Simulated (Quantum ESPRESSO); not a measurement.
# GaP (F-43m): phonons by level of theory

Wanted: the same phonon run on GaP (F-43m) at several levels.

Main program and level: Quantum ESPRESSO 7.5; DFT LDA, scalar-relativistic, plane waves, PseudoDojo norm-conserving pseudopotentials.

**Measured values to reproduce.**

“Temperature dependence of the optical phonon reflection band in GaP” (2021, arxiv:2105.06662) quotes from earlier work for GaP, zinc blende (literature value (Ref. 21), 300 K): Raman mode (TO at Gamma) 367.3 cm⁻¹; infrared mode (TO at Gamma) 366.3 ± 0.3 cm⁻¹.

Report form: the programs' logs are mostly left out.

### Step 1. Set-up

It takes space group F-43m (No. 216, cubic). Conventional cell: a = 5.451 Å, b = 5.451 Å, c = 5.451 Å, α = 90.00°, β = 90.00°, γ = 90.00°. Nearest to Ga lie 4 P at 2.36 Å. P has 4 Ga at 2.36 Å nearest. Farther neighbours are not listed.

As a file:

```cif
data_structure
_symmetry_space_group_name_H-M 'F-43m'
_symmetry_Int_Tables_number 216
_cell_length_a 5.4505
_cell_length_b 5.4505
_cell_length_c 5.4505
_cell_angle_alpha 90.000
_cell_angle_beta 90.000
_cell_angle_gamma 90.000
_cell_volume 161.92
loop_
_atom_site_label
_atom_site_type_symbol
_atom_site_symmetry_multiplicity
_atom_site_Wyckoff_symbol
_atom_site_fract_x
_atom_site_fract_y
_atom_site_fract_z
_atom_site_occupancy
Ga1 Ga 4 a 0.00000 0.00000 0.00000 1
P1 P 4 d 0.25000 0.25000 0.75000 1
```

### Step 2. A first look

Before anything dear is run, a loose run with smearing shows whether this is a metal and how far the cell is from rest.

File probe.in:

```
&CONTROL
  calculation = 'scf'
  prefix      = 'x'
  outdir      = './tmp'
  pseudo_dir  = './pseudo'
  tprnfor     = .true.
  tstress     = .true.
  verbosity   = 'high'
/
&SYSTEM
  ibrav       = 0
  nat         = 2
  ntyp        = 2
  ecutwfc     = 80.0
  occupations = 'smearing'
  smearing    = 'gaussian'
  degauss     = 0.01
/
&ELECTRONS
  conv_thr         = 1.0d-07
  mixing_beta      = 0.7
  electron_maxstep = 100
/
ATOMIC_SPECIES
 Ga     69.7230  Ga.upf
 P      30.9738  P.upf
CELL_PARAMETERS angstrom
     0.000000000    2.725250000    2.725250000
     2.725250000    0.000000000    2.725250000
     2.725250000    2.725250000    0.000000000
ATOMIC_POSITIONS crystal
 Ga     0.000000000   0.000000000   0.000000000
 P      0.250000000   0.250000000   0.250000000
K_POINTS automatic
 6 6 6 0 0 0
```

On the command line:

```
> OMP_NUM_THREADS=1 mpirun -n 4 pw.x -nk 4 -in probe.in > probe.out
```

Wall time 3.6 s (4 MPI ranks of Arm Neoverse V1, shared host).

Read from the output:

- volume per atom: 20.24 Å³
- pressure: -2.911 GPa
- gap on the k-mesh: 1.498 eV

A gap of 1.5 eV opens on this mesh, so the crystal is taken as an insulator; the start stands at -2.9 GPa.

### Step 3. Relaxing the cell and atoms

The relaxation runs at a cutoff a fifth above that of the response, since stress converges more slowly with the basis than frequencies do. Forces and stress are brought to rest with tight thresholds.

File relax.in:

```
&CONTROL
  calculation   = 'vc-relax'
  prefix        = 'x'
  outdir        = './tmp'
  pseudo_dir    = './pseudo'
  tprnfor       = .true.
  tstress       = .true.
  forc_conv_thr = 2.0d-05
  etot_conv_thr = 1.0d-07
  nstep         = 40
/
&SYSTEM
  ibrav       = 0
  nat         = 2
  ntyp        = 2
  ecutwfc     = 96
  occupations = 'fixed'
  nbnd        = 11
/
&ELECTRONS
  conv_thr         = 1.0d-11
  mixing_beta      = 0.7
  electron_maxstep = 100
/
&IONS
/
&CELL
  press_conv_thr = 0.2
/
ATOMIC_SPECIES
 Ga     69.7230  Ga.upf
 P      30.9738  P.upf
CELL_PARAMETERS angstrom
     0.000000000    2.725250000    2.725250000
     2.725250000    0.000000000    2.725250000
     2.725250000    2.725250000    0.000000000
ATOMIC_POSITIONS crystal
 Ga     0.000000000   0.000000000   0.000000000
 P      0.250000000   0.250000000   0.250000000
K_POINTS automatic
 8 8 8 0 0 0
```

On the command line:

```
> OMP_NUM_THREADS=1 mpirun -n 4 pw.x -nk 4 -in relax.in > relax.out
```

It took 40 s on 4 MPI ranks.

Relaxation path:

```
step  energy less that of the first step (eV)  largest force (eV/Å)  pressure (GPa)  volume (Å³)
   1                                   0.0000                0.0000           -2.91        40.48
   2                                  -0.0087                0.0000           -1.73        39.88
   3                                  -0.0130                0.0000            0.12        39.04
   4                                  -0.0130                0.0000            0.00        39.09
   5                                  -0.0130                0.0000            0.00        39.09
   6                                  -0.0130                0.0000            0.00        39.09
```

```
conventional cell, symmetrised  before  after  change
                         a (Å)   5.451  5.387  -1.2 %
                         b (Å)   5.451  5.387  -1.2 %
                         c (Å)   5.451  5.387  -1.2 %
              volume (Å³/atom)   20.24  19.55  -3.4 %
```

The relaxed structure:

```
CELL_PARAMETERS angstrom
0.00000 2.69373 2.69373
2.69373 0.00000 2.69373
2.69373 2.69373 0.00000
ATOMIC_POSITIONS crystal
Ga 0.00000 0.00000 0.00000
P 0.25000 0.25000 0.25000
```

The last row of the table of steps is pw.x's closing run on a basis chosen anew for the final cell, so its energy can jump.

Numbers from this step:

* volume per atom: 19.55 Å³
* pressure: -0.002 GPa
* gap on the k-mesh: 1.438 eV

The volume changes by -3.4 % from the cell with which this run began.

### Step 4. Self-consistent run for the response

Perturbation theory inherits every error of the wavefunctions, so the threshold is set near the limit of the arithmetic. With a gap, occupations are fixed, which also allows the response to an electric field.

File scf.in:

```
&CONTROL
  calculation = 'scf'
  prefix      = 'x'
  outdir      = './tmp'
  pseudo_dir  = './pseudo'
  tprnfor     = .true.
  tstress     = .true.
/
&SYSTEM
  ibrav       = 0
  nat         = 2
  ntyp        = 2
  ecutwfc     = 80.0
  occupations = 'fixed'
  nbnd        = 11
/
&ELECTRONS
  conv_thr         = 1.0d-12
  mixing_beta      = 0.7
  electron_maxstep = 100
/
ATOMIC_SPECIES
 Ga     69.7230  Ga.upf
 P      30.9738  P.upf
CELL_PARAMETERS angstrom
     0.000000000    2.693731026    2.693731026
     2.693731026    0.000000000    2.693731026
     2.693731026    2.693731026    0.000000000
ATOMIC_POSITIONS crystal
 Ga     0.000000000   0.000000000   0.000000000
 P      0.250000000   0.250000000   0.250000000
K_POINTS automatic
 8 8 8 0 0 0
```

On the command line:

```
> OMP_NUM_THREADS=1 mpirun -n 4 pw.x -nk 4 -in scf.in > scf.out
```

Wall time 8.1 s (4 MPI ranks); 32 s of CPU time.

Read from the output:

```yaml
pressure: -0.02900 GPa
```

The cell stands at -0.029 GPa, close enough for phonons.

### Step 5. Zone-centre response

At q = 0 one unit cell holds all displacements; symmetry groups them into irreducible representations that are solved one by one. The response to a field gives ε∞ and the Born charges, which polar modes need.

File ph.in:

```
phonons
&INPUTPH
  prefix = 'x'
  outdir = './tmp'
  fildyn = 'g.dyn'
  tr2_ph = 1.0d-18
  epsil  = .true.
/
0.000000000000 0.000000000000 0.000000000000
```

On the command line:

```
> OMP_NUM_THREADS=1 mpirun -n 4 ph.x -nk 4 -in ph.in > ph.out
```

Run time: 3.3 min. Hardware: 4 MPI ranks.

This step gave:

```yaml
miss_of_the_charge_sum_rule: 0.1196 e
largest_acoustic_frequency_at_the_zone_centre_before_the_sum_rule: 1.65 cm⁻¹
highest_optical_zone_centre_mode_no_lo_to_term: 365.2 cm⁻¹
lowest_optical_zone_centre_mode: 365.2 cm⁻¹
mean_high_frequency_dielectric_constant: 11.59
largest_born_charge_in_size_third_of_the_trace: 2.161 e
```

Born charge (rows field, columns displacement), before the sum rule (e), principal values of the symmetric part by kind of site:

```csv
atom,atoms with these values,low,middle,high,mean
Ga1,1,2.04,2.04,2.04,2.04
P2,1,-2.16,-2.16,-2.16,-2.16
```

In full for Ga1:

```
2.04 0.00 0.00
0.00 2.04 0.00
0.00 0.00 2.04
```

High-frequency dielectric tensor:

```
11.59  0.00  0.00
 0.00 11.59  0.00
 0.00  0.00 11.59
```

The acoustic modes at Γ come out as far as 1.6 cm⁻¹ from zero, where they should vanish, a small numerical error; the Born charges miss their sum rule by 0.12 e, too much: mesh or cutoff is short for the field response.

### Step 6. Zone-centre analysis

A rigid shift of the crystal must cost nothing, but grids and finite bases break this; the acoustic sum rule is imposed before the matrix is diagonalised again. With Born charges the intensities follow, and the static dielectric tensor.

File dynmat.in:

```
&INPUT
  fildyn = 'g.dyn'
  asr    = 'simple'
  fileig = 'dynmat.eig'
  lperm  = .true.
/
```

On the command line:

```
> dynmat.x -in dynmat.in > dynmat.out
```

Wall time 0.45 s (1 thread).

Numbers from this step:

```
mean static dielectric constant : 13.53
```

Unit eigenvectors of the mass-weighted matrix after the sum rule; no LO-TO term. Modes at Γ, with each element's share of the kinetic energy:

```
mode  frequency (cm⁻¹)  symmetry  Ga %  P %
   1               0.0  acoustic    69   31
   2               0.0  acoustic    69   31
   3               0.0  acoustic    69   31
   4             365.2        T2    31   69
   5             365.2        T2    31   69
   6             365.2        T2    31   69
```

Displacements in mode 5 (365.2 cm⁻¹), the largest set to 1:
```
Ga1  0.00  0.00 -0.44
P2   0.00  0.00  1.00
```

Degenerate modes summed, no LO-TO term. Lines of the infrared spectrum (strongest = 100):

| position (cm⁻¹) | lines merged | label | IR intensity, relative |
| --- | --- | --- | --- |
| 365 | 3 | T2 | 100 |

Static dielectric tensor (ions relaxed, fixed cell):

```
13.53  0.00  0.00
 0.00 13.53  0.00
 0.00  0.00 13.53
```

The rule moves no optical mode by more than 0.1 cm⁻¹.

### Step 7. The LO-TO splitting (1 0 0)

A longitudinal polar mode sets up a macroscopic field that stiffens it; the term hangs on the direction from which q goes to zero.

File dynmat.in:

```
&INPUT
  fildyn = 'g.dyn'
  asr    = 'simple'
  fileig = 'dynmat.eig'
  q(1)   = 1.0
  q(2)   = 0.0
  q(3)   = 0.0
/
```

On the command line:

```
> dynmat.x -in dynmat.in > dynmat.out
```

The job ended after 0.45 s (1 thread).

Read from the output:

- highest mode moved by the LO-TO term: 394.7 cm⁻¹

Zone-centre frequencies as printed; negative means imaginary. Modes:

```csv
mode,frequency (cm⁻¹)
1,0
2,0
3,0
4,365.2
5,365.2
6,394.7
```

The field moves one mode, from 365 to 395 cm⁻¹; the others stay.

### Step 8. Relaxation, PBE, PseudoDojo NC

Each level has its own equilibrium cell, and frequencies belong to that cell.

The potential files change with the level, under the same file names as before.

This step: DFT PBE, scalar-relativistic, plane waves, PseudoDojo norm-conserving pseudopotentials (Quantum ESPRESSO 7.5).

Edit relax.in of step 3 so:

```diff
@@ -33,5 +33,5 @@
 CELL_PARAMETERS angstrom
-     0.000000000    2.725250000    2.725250000
-     2.725250000    0.000000000    2.725250000
-     2.725250000    2.725250000    0.000000000
+     0.000000000    2.693731026    2.693731026
+     2.693731026    0.000000000    2.693731026
+     2.693731026    2.693731026    0.000000000
 ATOMIC_POSITIONS crystal
```

On the command line:

```
> OMP_NUM_THREADS=1 mpirun -n 4 pw.x -nk 4 -in relax.in > relax.out
```

It took 44 s on 4 MPI ranks.

The steps of the relaxation:

```csv
step,energy less that of the first step (eV),largest force (eV/Å),pressure (GPa),volume (Å³)
1,0.0000,0.0000,5.93,39.09
2,-0.0331,0.0000,3.04,40.29
3,-0.0467,0.0000,0.30,41.62
4,-0.0468,0.0000,0.02,41.77
5,-0.0468,0.0000,0.00,41.78
6,-0.0469,0.0000,0.00,41.78
```

```csv
"conventional cell, symmetrised",before,after,change
a (Å),5.387,5.508,+2.2 %
b (Å),5.387,5.508,+2.2 %
c (Å),5.387,5.508,+2.2 %
volume (Å³/atom),19.55,20.89,+6.9 %
```

Final coordinates:

```
CELL_PARAMETERS angstrom
0.00000 2.75413 2.75413
2.75413 0.00000 2.75413
2.75413 2.75413 0.00000
ATOMIC_POSITIONS crystal
Ga 0.00000 0.00000 0.00000
P 0.25000 0.25000 0.25000
```

Numbers from this step:

```
volume per atom   : 20.89 Å³
pressure          : 0.001 GPa
gap on the k-mesh : 1.559 eV
```

The volume changes by +6.9 % from the cell with which this run began.

### Step 9. Ground state, PBE, PseudoDojo NC

Edit scf.in of step 4 so:

```diff
@@ -25,5 +25,5 @@
 CELL_PARAMETERS angstrom
-     0.000000000    2.693731026    2.693731026
-     2.693731026    0.000000000    2.693731026
-     2.693731026    2.693731026    0.000000000
+     0.000000000    2.754131285    2.754131285
+     2.754131285    0.000000000    2.754131285
+     2.754131285    2.754131285    0.000000000
 ATOMIC_POSITIONS crystal
```

On the command line:

```
> OMP_NUM_THREADS=1 mpirun -n 4 pw.x -nk 4 -in scf.in > scf.out
```

The job ended after 9.3 s (4 MPI ranks).

Numbers from this step:

```yaml
pressure: -0.02400 GPa
```

### Step 10. Linear response at Γ, PBE, PseudoDojo NC

It starts from a fresh copy of the ground state of step 9.

ph.in is that of step 5.

On the command line:

```
> OMP_NUM_THREADS=1 mpirun -n 4 ph.x -nk 4 -in ph.in > ph.out
```

It took 3.5 min on 4 MPI ranks; 14 min of CPU time.

Numbers from this step:

* miss of the charge sum rule: 0.1103 e
* largest acoustic frequency at the zone centre before the sum rule: -0.44 cm⁻¹
* highest optical zone-centre mode (no LO-TO term): 344.9 cm⁻¹
* lowest optical zone-centre mode: 344.9 cm⁻¹
* mean high-frequency dielectric constant: 11.72
* largest Born charge in size (third of the trace): 2.309 e

Born charge (rows field, columns displacement), before the sum rule (e), principal values of the symmetric part by kind of site:

```csv
atom,atoms with these values,low,middle,high,mean
Ga1,1,2.20,2.20,2.20,2.20
P2,1,-2.31,-2.31,-2.31,-2.31
```

In full for Ga1:

```
2.20 0.00 0.00
0.00 2.20 0.00
0.00 0.00 2.20
```

The acoustic modes at Γ come out as far as 0.4 cm⁻¹ from zero, where they should vanish, a small numerical error; the Born charges miss their sum rule by 0.11 e, too much: mesh or cutoff is short for the field response.

### Step 11. Zone-centre analysis, PBE, PseudoDojo NC

File dynmat.in:

```
&INPUT
  fildyn = 'g.dyn'
  asr    = 'simple'
  fileig = 'dynmat.eig'
  lperm  = .true.
/
```

On the command line:

```
> dynmat.x -in dynmat.in > dynmat.out
```

Wall time 0.45 s (1 thread).

This step gave:

```yaml
mean_static_dielectric_constant: 14.07
```

Unit eigenvectors of the mass-weighted matrix after the sum rule; no LO-TO term. The modes at Γ (shares of kinetic energy by element, %):

| mode | frequency (cm⁻¹) | symmetry | Ga % | P % |
| --- | --- | --- | --- | --- |
| 1 | 0.0 | acoustic | 69 | 31 |
| 2 | 0.0 | acoustic | 69 | 31 |
| 3 | 0.0 | acoustic | 69 | 31 |
| 4 | 344.9 | T2 | 31 | 69 |
| 5 | 344.9 | T2 | 31 | 69 |
| 6 | 344.9 | T2 | 31 | 69 |

With PBE and PseudoDojo NC the highest optical mode lies at 345 cm⁻¹, -5.6 % from the first level, in a cell 6.9 % larger.

### Step 12. A frozen mode, PBE, PseudoDojo NC

The atoms are moved along one mode, by 0.015 Å at most in any Cartesian component, and the restoring forces give its frequency without the response code: a check of the response kernel of this functional.

File frozen.in:

```
&CONTROL
  calculation = 'scf'
  prefix      = 'x'
  outdir      = './tmp'
  pseudo_dir  = './pseudo'
  tprnfor     = .true.
/
&SYSTEM
  ibrav       = 0
  nat         = 2
  ntyp        = 2
  ecutwfc     = 80.0
  occupations = 'fixed'
  nbnd        = 11
/
&ELECTRONS
  conv_thr         = 1.0d-11
  mixing_beta      = 0.7
  electron_maxstep = 100
/
ATOMIC_SPECIES
 Ga     69.7230  Ga.upf
 P      30.9738  P.upf
CELL_PARAMETERS angstrom
     0.000000000    2.754131285    2.754131285
     2.754131285    0.000000000    2.754131285
     2.754131285    2.754131285    0.000000000
ATOMIC_POSITIONS crystal
 Ga    -0.001209735  -0.001209735   0.001209735
 P      0.252723182   0.252723182   0.247276818
K_POINTS automatic
 8 8 8 0 0 0
```

On the command line:

```
> OMP_NUM_THREADS=1 mpirun -n 4 pw.x -nk 4 -in frozen.in > frozen.out
```

Run time: 23 s. Hardware: 4 MPI ranks.

Numbers from this step:

- gap on the k-mesh: 1.487 eV
- frequency from the forces: 344.8 cm⁻¹
- frequency from linear response: 344.9 cm⁻¹

The forces give 344.8 cm⁻¹ against 344.9 cm⁻¹ from linear response after the sum rule.

### Step 13. Modes along a direction of q (0 0 1)

File dynmat.in:

```
&INPUT
  fildyn = 'g.dyn'
  asr    = 'simple'
  fileig = 'dynmat.eig'
  q(1)   = 0.0
  q(2)   = 0.0
  q(3)   = 1.0
/
```

On the command line:

```
> dynmat.x -in dynmat.in > dynmat.out
```

It took 0.45 s on 1 thread.

Read from the output:

```yaml
highest_mode_moved_by_the_lo_to_term: 377.8 cm⁻¹
```

Zone-centre frequencies as printed; negative means imaginary. Modes:

```csv
mode,frequency (cm⁻¹)
1,0
2,0
3,0
4,344.9
5,344.9
6,377.8
```

The field moves one mode, from 345 to 378 cm⁻¹; the others stay.

### Step 14. Relaxing the cell and atoms, PBEsol, PseudoDojo NC

The potential files change with the level, under the same file names as before.

This step: DFT PBEsol, scalar-relativistic, plane waves, PseudoDojo norm-conserving pseudopotentials (Quantum ESPRESSO 7.5).

relax.in is that of step 8.

On the command line:

```
> OMP_NUM_THREADS=1 mpirun -n 4 pw.x -nk 4 -in relax.in > relax.out
```

Run time: 39 s. Hardware: 4 MPI ranks.

Step by step:

```csv
step,energy less that of the first step (eV),largest force (eV/Å),pressure (GPa),volume (Å³)
1,0.0000,0.0000,2.61,39.09
2,-0.0065,0.0000,1.37,39.62
3,-0.0091,0.0000,0.09,40.20
4,-0.0091,0.0000,0.00,40.24
5,-0.0091,0.0000,0.00,40.24
6,-0.0091,0.0000,0.00,40.24
```

```csv
"conventional cell, symmetrised",before,after,change
a (Å),5.387,5.440,+1.0 %
b (Å),5.387,5.440,+1.0 %
c (Å),5.387,5.440,+1.0 %
volume (Å³/atom),19.55,20.12,+2.9 %
```

Final coordinates:

```
CELL_PARAMETERS angstrom
0.00000 2.71981 2.71981
2.71981 0.00000 2.71981
2.71981 2.71981 0.00000
ATOMIC_POSITIONS crystal
Ga 0.00000 0.00000 0.00000
P 0.25000 0.25000 0.25000
```

Read from the output:

```yaml
volume_per_atom: 20.12 Å³
pressure: 0.001 GPa
gap_on_the_k_mesh: 1.506 eV
```

The volume changes by +2.9 % from the cell with which this run began.

### Step 15. Ground state, PBEsol, PseudoDojo NC

Edit scf.in of step 9 so:

```diff
@@ -25,5 +25,5 @@
 CELL_PARAMETERS angstrom
-     0.000000000    2.754131285    2.754131285
-     2.754131285    0.000000000    2.754131285
-     2.754131285    2.754131285    0.000000000
+     0.000000000    2.719805880    2.719805880
+     2.719805880    0.000000000    2.719805880
+     2.719805880    2.719805880    0.000000000
 ATOMIC_POSITIONS crystal
```

On the command line:

```
> OMP_NUM_THREADS=1 mpirun -n 4 pw.x -nk 4 -in scf.in > scf.out
```

The job ended after 9.3 s (4 MPI ranks).

Numbers from this step:

| Property | Result |
| --- | --- |
| pressure | -0.02500 GPa |

### Step 16. Linear response at Γ, PBEsol, PseudoDojo NC

It starts from a fresh copy of the ground state of step 15.

ph.in is that of step 10.

On the command line:

```
> OMP_NUM_THREADS=1 mpirun -n 4 ph.x -nk 4 -in ph.in > ph.out
```

Elapsed: 3.6 min, on 4 MPI ranks.

Read from the output:

- miss of the charge sum rule: 0.1163 e
- largest acoustic frequency at the zone centre before the sum rule: -13.09 cm⁻¹
- highest optical zone-centre mode (no LO-TO term): 356.6 cm⁻¹
- lowest optical zone-centre mode: 356.6 cm⁻¹
- mean high-frequency dielectric constant: 11.63
- largest Born charge in size (third of the trace): 2.230 e

[end of part 1 of 2]

[Host names and launcher messages were left out of these logs when they were recorded.]

[Logs are printed without paths, hosts, clocks, repeated set-up lines and the standing remarks that a program may print on its own settings, such as how far it seeks lower states.]

[Hosts, paths, dates, database ids (printed as entryN), source tags and the programs' standing remarks are cut or masked in the printed files.]
